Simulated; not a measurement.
# NbC (Niobocarbide, Fm-3m): free strain along [111] against strain, fitted and tested on a withheld row

System: NbC (Niobocarbide, Fm-3m), 1 C and 1 Nb in the cell. From the study “NbC (Niobocarbide, Fm-3m): modes against biaxial strain in the (111) plane”.

Method: DFT LDA, scalar-relativistic, plane waves, PAW; PAW set soft_1. Settings shared by all rows: cutoff 420 eV. The runs are without spin polarisation, although the cell has an odd electron count. The PAW files were made for PBE; the program adapts parts of them to the functional of the run, but their partial waves stay those of PBE, an approximation that was not tested in this session. Only the zone centre was solved, so an instability at another wavevector cannot show here.

Stress is positive in compression; energies are extrapolated to zero smearing, and E0 is that at rest; the edges not held and the atoms are relaxed in each cell; all runs use 16×16×16 k points and Methfessel-Paxton smearing of 0.2 eV.

The table, with one value held back:

```csv
strain (%),free strain along [111] (%)
-4,3.039
-3,2.245
-2,1.486
-1,0.739
0,0.000
1,?
2,-1.447
3,-2.150
4,-2.842
```

Q: What free strain along [111] should the row at strain = 1 % hold? Fit a suitable law to the other rows.

**Law.** A free edge answers a strain in proportion at first, so a cubic holds the ratio and its change. In symbols, y = c0 + c1 x + c2 x² + c3 x³, both in %, with free strain along [111] in %.

**Fit.** Least squares on 8 rows gives c0 = -0.0032427, c1 = -0.73179, c2 = 0.0061688 and c3 = -1.9149e-4.

```csv
strain (%),computed,fit,computed − fit
-4,3.039,3.0349,0.0041
-3,2.245,2.2528,-0.0078
-2,1.486,1.4865,-0.0005
-1,0.739,0.7349,0.0041
0,0.000,-0.0032,0.0032
2,-1.447,-1.4437,-0.0033
3,-2.150,-2.1483,-0.0017
4,-2.842,-2.8440,0.0020
```

At zero strain the ratio is −c1 = 0.732, the biaxial relaxation ratio of this plane.

**Prediction.** At strain = 1 % the law predicts -0.7291 %. The computed value is -0.728 %, 0.0011 above the prediction (0.1 % of it). The row lies between fitted rows, so this is an interpolation. The miss is smaller than the rms residual of the fit, 0.0039.

Wall times in the study that this comes from, which may hold more runs than are used here (LDA, NbC, 2 atoms, cutoff 420 eV), all on 4 threads of Arm Neoverse V1, shared host:

| run | k-mesh | runs | wall time |
| --- | --- | --- | --- |
| cell relaxation | 8×8×8 | 1 | 1.3 s |
| cell relaxation | 16×16×16 | 10 | 2.8 to 17 s each |
| DFPT phonons | 16×16×16 | 9 | 8.9 to 28 s each |

[Logs are printed without paths, hosts, clocks, repeated set-up lines and the standing remarks that a program may print on its own settings, such as how far it seeks lower states.]

[Hosts, paths, dates, database ids (printed as entryN), source tags and the programs' standing remarks are cut or masked in the printed files.]
